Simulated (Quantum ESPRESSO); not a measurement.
# Bands by layer and vacuum level of bilayer TlF, part 11 of 11

Aim: the bands that angle-resolved photoemission would see on bilayer TlF, and the vacuum level.

Quantum ESPRESSO 7.5; DFT, PBE, plane waves, ultrasoft GBRV pseudopotentials, scalar-relativistic (the session's first sound run).

So far. Step 2 (The crystal that the slab is cut from): At this level the gap is 2.05 eV on the k-mesh of the self-consistent run, which can miss the band edges. Step 3 (Relaxing the atoms): Moves this large partly reflect the lattice, which isn't this functional's own: the parent crystal stands at 1.2 GPa.

## Step 14: Before relaxation: bands

The bands are solved at chosen points on the fixed potential, and their plane-wave coefficients give each state's share by layer.

File bands.in:

```
&control
  calculation = 'bands'
  prefix = 'pes'
  outdir = './tmp'
  pseudo_dir = './pp'
  verbosity = 'high'
/
&system
  ibrav = 0
  nat = 4
  ntyp = 2
  ecutwfc = 40.0
  ecutrho = 200.0
  occupations = 'smearing'
  nbnd = 28
  smearing = 'fd'
  degauss = 0.00147
/
&electrons
  conv_thr = 2.4e-08
  mixing_beta = 0.3
  electron_maxstep = 120
  mixing_mode = 'local-TF'
  diago_full_acc = .true.
/
ATOMIC_SPECIES
Tl 204.3800 tl_pbe_v1.2.uspp.F.UPF
F 18.9984 f_pbe_v1.4.uspp.F.UPF
CELL_PARAMETERS angstrom
 3.804000000 0.000000000 0.000000000
 0.000000000 3.804000000 0.000000000
 0.000000000 0.000000000 18.060000000
ATOMIC_POSITIONS crystal
Tl 0.000000000 0.000000000 0.584717608
F 0.500000000 0.500000000 0.584717608
Tl 0.500000000 0.500000000 0.415282392
F 0.000000000 0.000000000 0.415282392
K_POINTS crystal
48
 0.50000000 0.50000000 0.00000000 1
 0.47500000 0.47500000 0.00000000 1
 0.45000000 0.45000000 0.00000000 1
 0.42500000 0.42500000 0.00000000 1
 0.40000000 0.40000000 0.00000000 1
 0.37500000 0.37500000 0.00000000 1
 ! [... 40 more points ...]
 0.50000000 0.42857143 0.00000000 1
 0.50000000 0.46428571 0.00000000 1
```

Started as:

```
$ OMP_NUM_THREADS=1 mpirun -n 4 pw.x -nk 4 -in bands.in > bands.out
```

The log of the run:

```text
[banner, memory and clock lines left out]
Program PWSCF v.7.5 starts

          URL

     Atomic positions and unit cell read from directory:
     ./tmp/pes.save/

     Message from routine setup:
     using ibrav=0 with symmetry is DISCOURAGED, use correct ibrav instead

     G-vector sticks info

     bravais-lattice index     =            0
     lattice parameter (alat)  =       7.1885  a.u.
     unit-cell volume          =    1763.5808 (a.u.)^3
     number of atoms/cell      =            4
     number of atomic types    =            2
     number of electrons       =        40.00
     number of Kohn-Sham states=           28
     kinetic-energy cutoff     =      40.0000  Ry
     charge density cutoff     =     200.0000  Ry
     Exchange-correlation=  SLA  PW   PBX  PBC
                           (   1   4   3   4   0   0   0)

     celldm(1)=   7.188518  celldm(2)=   0.000000  celldm(3)=   0.000000
     celldm(4)=   0.000000  celldm(5)=   0.000000  celldm(6)=   0.000000

     crystal axes: (cart. coord. in units of alat)
               a(1) = (   1.000000   0.000000   0.000000 )
               a(2) = (   0.000000   1.000000   0.000000 )
               a(3) = (   0.000000   0.000000   4.747634 )

     reciprocal axes: (cart. coord. in units 2 pi/alat)
               b(1) = (  1.000000  0.000000  0.000000 )
               b(2) = (  0.000000  1.000000  0.000000 )
               b(3) = (  0.000000  0.000000  0.210631 )

     PseudoPot. # 1 for Tl read from file:
     ./pp/tl_pbe_v1.2.uspp.F.UPF
     Pseudo is Ultrasoft + core correction, Zval = 13.0
     Generated by new atomic code, or converted to UPF format
     Using radial grid of  899 points,  6 beta functions with:
                l(1) =   0
                l(2) =   0
                l(3) =   1
                l(4) =   1
                l(5) =   2
                l(6) =   2
     Q(r) pseudized with  6 coefficients,  rinner =    1.100   1.100   1.100
                                                       1.100   1.100

     PseudoPot. # 2 for F  read from file:
     ./pp/f_pbe_v1.4.uspp.F.UPF
     Pseudo is Ultrasoft, Zval =  7.0
     Generated by new atomic code, or converted to UPF format
     Using radial grid of  799 points,  4 beta functions with:
                l(1) =   0
                l(2) =   0
                l(3) =   1
                l(4) =   1
     Q(r) pseudized with  8 coefficients,  rinner =    0.950   0.950   0.950

     atomic species   valence    mass     pseudopotential
     Tl               13.00   204.38000     Tl( 1.00)
     F                 7.00    18.99840     F ( 1.00)

     16 Sym. Ops., with inversion, found ( 8 have fractional translation)

                                    s                        frac. trans.

      isym =  1     identity

 cryst.   s( 1) = (     1          0          0      )
                  (     0          1          0      )
                  (     0          0          1      )

 cart.    s( 1) = (  1.0000000  0.0000000  0.0000000 )
                  (  0.0000000  1.0000000  0.0000000 )
                  (  0.0000000  0.0000000  1.0000000 )

      isym =  2     180 deg rotation - cart. axis [0,0,1]

 cryst.   s( 2) = (    -1          0          0      )
                  (     0         -1          0      )
                  (     0          0          1      )

 cart.    s( 2) = ( -1.0000000  0.0000000  0.0000000 )
                  (  0.0000000 -1.0000000  0.0000000 )
                  (  0.0000000  0.0000000  1.0000000 )

      isym =  3     180 deg rotation - cart. axis [0,1,0]

 cryst.   s( 3) = (    -1          0          0      )    f =(  0.5000000 )
                  (     0          1          0      )       ( -0.5000000 )
                  (     0          0         -1      )       (  0.0000000 )

 cart.    s( 3) = ( -1.0000000  0.0000000  0.0000000 )    f =(  0.5000000 )
                  (  0.0000000  1.0000000  0.0000000 )       ( -0.5000000 )
                  (  0.0000000  0.0000000 -1.0000000 )       (  0.0000000 )

      isym =  4     180 deg rotation - cart. axis [1,0,0]

 cryst.   s( 4) = (     1          0          0      )    f =( -0.5000000 )
                  (     0         -1          0      )       (  0.5000000 )
                  (     0          0         -1      )       (  0.0000000 )

 cart.    s( 4) = (  1.0000000  0.0000000  0.0000000 )    f =( -0.5000000 )
                  (  0.0000000 -1.0000000  0.0000000 )       (  0.5000000 )
                  (  0.0000000  0.0000000 -1.0000000 )       (  0.0000000 )

      isym =  5     180 deg rotation - cart. axis [1,1,0]

 cryst.   s( 5) = (     0          1          0      )    f =( -0.5000000 )
                  (     1          0          0      )       ( -0.5000000 )
                  (     0          0         -1      )       (  0.0000000 )

 cart.    s( 5) = (  0.0000000  1.0000000  0.0000000 )    f =( -0.5000000 )
                  (  1.0000000  0.0000000  0.0000000 )       ( -0.5000000 )
                  (  0.0000000  0.0000000 -1.0000000 )       (  0.0000000 )

      isym =  6     180 deg rotation - cart. axis [1,-1,0]

 cryst.   s( 6) = (     0         -1          0      )    f =(  0.5000000 )
                  (    -1          0          0      )       (  0.5000000 )
                  (     0          0         -1      )       (  0.0000000 )

 cart.    s( 6) = (  0.0000000 -1.0000000  0.0000000 )    f =(  0.5000000 )
                  ( -1.0000000  0.0000000  0.0000000 )       (  0.5000000 )
                  (  0.0000000  0.0000000 -1.0000000 )       (  0.0000000 )

      isym =  7      90 deg rotation - cart. axis [0,0,-1]

 cryst.   s( 7) = (     0         -1          0      )
                  (     1          0          0      )
                  (     0          0          1      )

 cart.    s( 7) = (  0.0000000  1.0000000  0.0000000 )
                  ( -1.0000000  0.0000000  0.0000000 )
                  (  0.0000000  0.0000000  1.0000000 )

      isym =  8      90 deg rotation - cart. axis [0,0,1]

 cryst.   s( 8) = (     0          1          0      )
                  (    -1          0          0      )
                  (     0          0          1      )

 cart.    s( 8) = (  0.0000000 -1.0000000  0.0000000 )
                  (  1.0000000  0.0000000  0.0000000 )
                  (  0.0000000  0.0000000  1.0000000 )

      isym =  9     inversion

 cryst.   s( 9) = (    -1          0          0      )    f =(  0.5000000 )
[...]
cart.    s( 9) = ( -1.0000000  0.0000000  0.0000000 )    f =(  0.5000000 )
[...]
isym = 10     inv. 180 deg rotation - cart. axis [0,0,1]

 cryst.   s(10) = (     1          0          0      )    f =( -0.5000000 )
[...]
k(   10) = (   0.2750000   0.2750000   0.0000000), wk =   0.0416667
        k(   11) = (   0.2500000   0.2500000   0.0000000), wk =   0.0416667
        k(   12) = (   0.2250000   0.2250000   0.0000000), wk =   0.0416667
        k(   13) = (   0.2000000   0.2000000   0.0000000), wk =   0.0416667
        k(   14) = (   0.1750000   0.1750000   0.0000000), wk =   0.0416667
        k(   15) = (   0.1500000   0.1500000   0.0000000), wk =   0.0416667
        k(   16) = (   0.1250000   0.1250000   0.0000000), wk =   0.0416667
[...]
cryst. coord.
[...]
k(   41) = (   0.5000000   0.2142857   0.0000000), wk =   0.0416667
        k(   42) = (   0.5000000   0.2500000   0.0000000), wk =   0.0416667
        k(   43) = (   0.5000000   0.2857143   0.0000000), wk =   0.0416667
        k(   44) = (   0.5000000   0.3214286   0.0000000), wk =   0.0416667
        k(   45) = (   0.5000000   0.3571429   0.0000000), wk =   0.0416667
        k(   46) = (   0.5000000   0.3928571   0.0000000), wk =   0.0416667
        k(   47) = (   0.5000000   0.4285714   0.0000000), wk =   0.0416667
        k(   48) = (   0.5000000   0.4642857   0.0000000), wk =   0.0416667

     Dense  grid:    84269 G-vectors     FFT dimensions: (  36,  36, 160)

     Smooth grid:    60353 G-vectors     FFT dimensions: (  30,  30, 144)

     Dynamical RAM for                 wfc:       3.22 MB

     Dynamical RAM for     wfc (w. buffer):       3.22 MB

     Dynamical RAM for           str. fact:       2.57 MB

     Dynamical RAM for           local pot:       0.00 MB

     Dynamical RAM for          nlocal pot:       5.98 MB

     Dynamical RAM for                qrad:       2.27 MB

     Dynamical RAM for          rho,v,vnew:       8.60 MB

     Dynamical RAM for           G-vectors:       5.28 MB

     Dynamical RAM for          h,s,v(r/c):       0.14 MB

     Dynamical RAM for          <psi|beta>:       0.02 MB

     Dynamical RAM for                 psi:       6.44 MB

     Dynamical RAM for                hpsi:       6.44 MB

     Dynamical RAM for                spsi:       6.44 MB

     Dynamical RAM for      wfcinit/wfcrot:       6.46 MB

     Dynamical RAM for           addusdens:      61.40 MB

     Check: negative core charge=   -0.000006

     The potential is recalculated from file :
     ./tmp/pes.save/charge-density

     negative rho (up, down):  1.016E-01 0.000E+00
     Starting wfcs are   26 randomized atomic wfcs +    2 random wfcs

     Band Structure Calculation
     Davidson diagonalization with overlap

     Computing kpt #:     1  of    12 on this pool

     Computing kpt #:     2  of    12 on this pool

     Computing kpt #:     3  of    12 on this pool

     Computing kpt #:     4  of    12 on this pool

     Computing kpt #:     5  of    12 on this pool

     Computing kpt #:     6  of    12 on this pool

     Computing kpt #:     7  of    12 on this pool

     Computing kpt #:     8  of    12 on this pool

     Computing kpt #:     9  of    12 on this pool

     Computing kpt #:    10  of    12 on this pool

     Computing kpt #:    11  of    12 on this pool

     Computing kpt #:    12  of    12 on this pool

     ethr =  6.00E-11,  avg # of iterations = 57.8

     End of band structure calculation

          k = 0.5000 0.5000 0.0000 (  7556 PWs)   bands (ev):

   -22.2951 -22.2951 -11.1053 -11.1053 -10.9930 -10.9930 -10.9848 -10.9848
   -10.8054 -10.8054 -10.7645 -10.7645  -4.8642  -4.8642  -4.6037  -4.6037
    -4.3005  -4.3005  -3.3326  -3.3326   3.2675   3.2675   3.9338   3.9338
     4.4236   4.4236   7.2442   7.2442

          k = 0.4750 0.4750 0.0000 (  7568 PWs)   bands (ev):

   -22.2952 -22.2950 -11.1049 -11.1049 -10.9951 -10.9928 -10.9860 -10.9837
   -10.8078 -10.8075 -10.7670 -10.7668  -4.9467  -4.8584  -4.7086  -4.5990
    -4.2267  -4.2020  -3.3119  -3.3076   3.2336   3.2753   3.8599   3.9254
     4.4320   4.4736   7.1544   7.2556

          k = 0.4500 0.4500 0.0000 (  7562 PWs)   bands (ev):

   -22.2954 -22.2949 -11.1033 -11.1032 -10.9998 -10.9920 -10.9895 -10.9824
   -10.8149 -10.8137 -10.7745 -10.7734  -5.1182  -4.8862  -4.8413  -4.5851
    -4.0882  -4.0492  -3.2450  -3.2287   3.1414   3.2989   3.6937   3.8958
     4.4572   4.5703   6.9383   7.2899

          k = 0.4250 0.4250 0.0000 (  7548 PWs)   bands (ev):

   -22.2959 -22.2947 -11.1007 -11.1004 -11.0057 -10.9951 -10.9906 -10.9822
   -10.8254 -10.8229 -10.7867 -10.7844  -5.3071  -5.0635  -4.8137  -4.5627
    -3.9693  -3.9238  -3.1245  -3.0919   3.0120   3.3388   3.4935   3.8395
     4.4996   4.6617   6.6417   7.1282

          k = 0.4000 0.4000 0.0000 (  7540 PWs)   bands (ev):

   -22.2968 -22.2945 -11.0971 -11.0965 -11.0122 -11.0031 -10.9887 -10.9840
   -10.8378 -10.8340 -10.8029 -10.7989  -5.4899  -5.2263  -4.7765  -4.5326
    -3.8947  -3.8372  -2.9587  -2.9083   2.8656   3.2859   3.3956   3.7606
     4.5600   4.7308   6.3012   6.7636

          k = 0.3750 0.3750 0.0000 (  7544 PWs)   bands (ev):

   -22.2980 -22.2945 -11.0926 -11.0916 -11.0192 -11.0127 -10.9879 -10.9865
[...]
4.6391   4.7732   5.9508   6.4233

          k = 0.3500 0.3500 0.0000 (  7550 PWs)   bands (ev):

[...]
4.7381   4.7886   5.6094   6.1153

          k = 0.3250 0.3250 0.0000 (  7536 PWs)   bands (ev):

[...]
4.7789   4.8580   5.2863   5.8467

          k = 0.3000 0.3000 0.0000 (  7528 PWs)   bands (ev):

[...]
4.7491   4.9882   4.9999   5.6235

          k = 0.2750 0.2750 0.0000 (  7534 PWs)   bands (ev):

[...]
4.7084   4.7237   5.1647   5.4501

          k = 0.2500 0.2500 0.0000 (  7522 PWs)   bands (ev):

[...]
4.5170   4.6691   5.3302   5.3534

          k = 0.2250 0.2250 0.0000 (  7520 PWs)   bands (ev):

[...]
4.4551   4.6378   5.2725   5.5663

          k = 0.2000 0.2000 0.0000 (  7520 PWs)   bands (ev):

[...]
4.5983   4.6077   5.2936   5.8034

          k = 0.1750 0.1750 0.0000 (  7520 PWs)   bands (ev):

[...]
4.7728   4.8562   5.4034   5.8882

          k = 0.1500 0.1500 0.0000 (  7522 PWs)   bands (ev):

[...]
4.8562   5.1376   5.5893   6.0698

          k = 0.1250 0.1250 0.0000 (  7530 PWs)   bands (ev):

[...]
4.8504   5.4401   5.8231   6.3762

[...]
k = 0.5000 0.2143 0.0000 (  7520 PWs)   bands (ev):

[...]
5.1590   5.1590   6.0688   6.0688

          k = 0.5000 0.2500 0.0000 (  7526 PWs)   bands (ev):

[...]
4.9290   4.9290   6.2213   6.2213

          k = 0.5000 0.2857 0.0000 (  7522 PWs)   bands (ev):

[...]
4.7529   4.7529   6.3922   6.3922

          k = 0.5000 0.3214 0.0000 (  7544 PWs)   bands (ev):

[...]
4.6427   4.6427   6.5751   6.5751

          k = 0.5000 0.3571 0.0000 (  7536 PWs)   bands (ev):

[...]
4.5866   4.5866   6.7611   6.7611

          k = 0.5000 0.3929 0.0000 (  7532 PWs)   bands (ev):

[...]
-10.8257 -10.8257 -10.7850 -10.7850  -5.2556  -5.2556  -4.6035  -4.6035
    -3.9520  -3.9520  -3.1071  -3.1071   3.0683   3.0683   3.7862   3.7862
     4.5512   4.5512   6.9379   6.9379

          k = 0.5000 0.4286 0.0000 (  7556 PWs)   bands (ev):

   -22.2951 -22.2951 -11.1033 -11.1033 -10.9971 -10.9971 -10.9847 -10.9847
   -10.8147 -10.8147 -10.7740 -10.7740  -5.0641  -5.0641  -4.6487  -4.6487
    -4.0695  -4.0695  -3.2357  -3.2357   3.1933   3.1933   3.8230   3.8230
     4.5074   4.5074   7.0907   7.0907

          k = 0.5000 0.4643 0.0000 (  7560 PWs)   bands (ev):

   -22.2951 -22.2951 -11.1048 -11.1048 -10.9940 -10.9940 -10.9847 -10.9847
   -10.8078 -10.8078 -10.7669 -10.7669  -4.9143  -4.9143  -4.6432  -4.6432
    -4.2130  -4.2130  -3.3094  -3.3094   3.2524   3.2524   3.8938   3.8938
     4.4530   4.4530   7.2015   7.2015

     XML data file, pseudopotentials, collected wavefunctions

                                        0.00s GPU  (     642 calls)
```

Run time: 21 s. Hardware: 4 MPI ranks of Intel Xeon 6975P-C (Granite Rapids), shared host; 85 s of CPU time.

A(k,E), total over k along the path and E. Zero: valence-band maximum.

Values in eV⁻¹, 12 rows by 16 columns, each cell a mean:
```
2.84 1.83 1.58 2.32 1.52 1.07 1.12 1.10 1.55 1.85 0.72 0.41 0.65 1.44 2.29 2.87
1.78 2.23 1.70 0.93 0.94 1.10 1.06 1.08 0.99 0.98 1.35 1.49 1.30 0.91 1.76 1.77
0.17 0.29 0.82 1.15 1.14 1.11 1.09 1.10 1.21 1.49 0.96 0.50 1.12 1.43 0.40 0.18
0.07 0.08 0.11 0.15 0.25 0.45 0.56 0.51 0.34 0.28 0.93 1.39 0.75 0.17 0.09 0.07
0.06 0.07 0.08 0.09 0.08 0.08 0.08 0.08 0.09 0.10 0.15 0.18 0.14 0.09 0.07 0.06
0.08 0.09 0.14 0.16 0.11 0.08 0.08 0.08 0.10 0.16 0.53 0.88 0.47 0.17 0.10 0.08
0.19 0.47 1.39 1.43 0.66 0.20 0.15 0.17 0.34 1.22 1.36 1.04 1.41 1.47 0.48 0.19
1.73 1.81 1.08 1.06 1.80 1.77 1.20 1.45 2.14 1.82 1.77 1.81 1.30 1.06 1.80 1.73
3.07 2.48 2.47 2.62 2.78 3.30 3.91 3.66 2.83 2.25 1.80 1.72 2.26 2.67 2.76 3.11
2.19 2.18 1.33 0.83 0.82 1.04 1.16 1.09 0.68 0.34 0.25 0.24 0.30 0.65 1.83 2.14
0.19 0.37 0.96 1.25 1.19 0.98 0.89 0.94 1.25 1.48 1.48 1.48 1.52 1.34 0.44 0.19
0.07 0.08 0.10 0.13 0.14 0.13 0.11 0.12 0.16 0.21 0.26 0.27 0.20 0.12 0.08 0.07
```
Columns: k along the path (Å⁻¹) from 0 to 2.82; rows upwards: E (eV) from -6.15 to 6.14.

Peaks of A(k,E) at the labelled points: for each region the eleven nearest the zero at most, each over 6 % of that point's highest, and the highest may be left out; weight and spread sum the levels within three half widths or 0.3 eV, so near peaks share levels. Peaks of the spectral function, the first 40 of 53 rows:

| point | weight on | E (eV) | A (1/eV) | weight near the peak | rms spread of levels (eV) |
| --- | --- | --- | --- | --- | --- |
| M | total | -3.01 | 5.418 | 6 | 0.23 |
| M | total | -2.75 | 4.762 | 6 | 0.23 |
| M | total | -1.73 | 3.452 | 2 | 0 |
| M | total | 4.87 | 3.545 | 2 | 0 |
| M | total | 5.55 | 3.909 | 4 | 0.245 |
| M | total | 6.01 | 3.743 | 4 | 0.245 |
| M | top | -3.01 | 2.483 | 2.654 | 0.225 |
| M | top | -1.73 | 1.546 | 0.899 | 0 |
| M | top | 4.87 | 1.219 | 0.685 | 0 |
| M | top | 5.55 | 1.3 | 1.55 | 0.24 |
| M | top | 6.03 | 1.65 | 1.55 | 0.24 |
| M | middle | -3.21 | 0.263 | 0.458 | 0.241 |
| M | middle | -2.71 | 0.538 | 0.458 | 0.241 |
| M | middle | -1.73 | 0.187 | 0.101 | 0 |
| M | middle | 4.87 | 0.895 | 0.508 | 0 |
| M | middle | 5.53 | 1.091 | 0.713 | 0.155 |
| Γ | total | -4.51 | 1.754 | 1 | 0 |
| Γ | total | -3.61 | 1.939 | 1 | 0 |
| Γ | total | -2.49 | 7.675 | 6 | 0.229 |
| Γ | total | -1.93 | 2.489 | 3 | 0.252 |
| Γ | total | 3.05 | 1.716 | 1 | 0 |
| Γ | total | 3.97 | 1.809 | 1 | 0 |
| Γ | total | 4.71 | 1.798 | 1 | 0 |
| Γ | total | 5.93 | 2.02 | 2 | 0.191 |
| Γ | top | -4.51 | 0.633 | 0.352 | 0 |
| Γ | top | -3.61 | 0.858 | 0.443 | 0 |
| Γ | top | -2.49 | 3.609 | 2.79 | 0.222 |
| Γ | top | -1.95 | 1.109 | 2.79 | 0.222 |
| Γ | top | 3.05 | 0.611 | 0.359 | 0 |
| Γ | top | 3.97 | 0.656 | 0.385 | 0 |
| Γ | middle | -4.51 | 0.366 | 0.225 | 0 |
| Γ | middle | -3.61 | 0.14 | 0.071 | 0 |
| Γ | middle | -2.51 | 0.254 | 0.154 | 0.042 |
| Γ | middle | -1.91 | 0.14 | 0.1 | 0.244 |
| Γ | middle | 3.05 | 0.36 | 0.22 | 0 |
| Γ | middle | 3.95 | 0.183 | 0.102 | 0 |
| Γ | middle | 4.69 | 0.061 | 0.025 | 0 |
| Γ | middle | 5.93 | 0.135 | 0.135 | 0.191 |
| X | total | -4.85 | 3.226 | 2 | 0 |
| X | total | -2.05 | 5.245 | 4 | 0.095 |

Levels are drawn here with a half width of 0.2 eV, so heights of A(k,E) don't compare between steps with other widths.

## Step 15: Summary of results

| Quantity | Value |
| --- | --- |
| ionisation potential | 5.69 eV |
| electron affinity (Kohn–Sham) | 2.06 eV |
| Tl 5d centre of the filled part above −10 eV, from the plotted curve, layer 1 | -8.62 eV |

The valence top of bilayer TlF lies 5.69 eV below the vacuum and the lowest empty level 2.06 eV without spin–orbit coupling (5.73 and 2.26 eV with it). The gap on the path is nearly direct (the least direct gap, at X, is within 0.03 eV). The scalar-relativistic gap is 1.58 eV wider than in the crystal as given, the usual direction, since the bands that disperse along the stacking narrow in few sheets; relaxation of the sheet may add to it. At 1486.7 eV the valence spectrum has its highest listed peak within 13 eV at 8.7 eV (Tl 5d). The shell named is the one with most of the intensity, cross sections included, not always the one with most states there. With the starting positions, the gap moves from 3.63 to 2.84 eV. The in-plane lattice is the parent's, not this functional's own, and band edges are sensitive to such strain. Where the k-mesh misses a band edge that the path finds, ionisation potential and affinity are moved to the path's edges (step: unrelaxed potential). Semilocal functionals put filled localised shells such as Tl 5d too near the top of the filled states. The affinity uses the Kohn–Sham gap, which is too small, so the true affinity is lower and the true ionisation potential usually higher.

[Logs are printed without paths, hosts, clocks, repeated set-up lines and the standing remarks that a program may print on its own settings, such as how far it seeks lower states.]

[Hosts, paths, dates, database ids (printed as entryN), source tags and the programs' standing remarks are cut or masked in the printed files.]

[Maps of the electrostatic potential energy from the unnamed code leave out the sawtooth potential of an applied field or a dipole correction, so their vacuum need not be flat; work functions include it.]
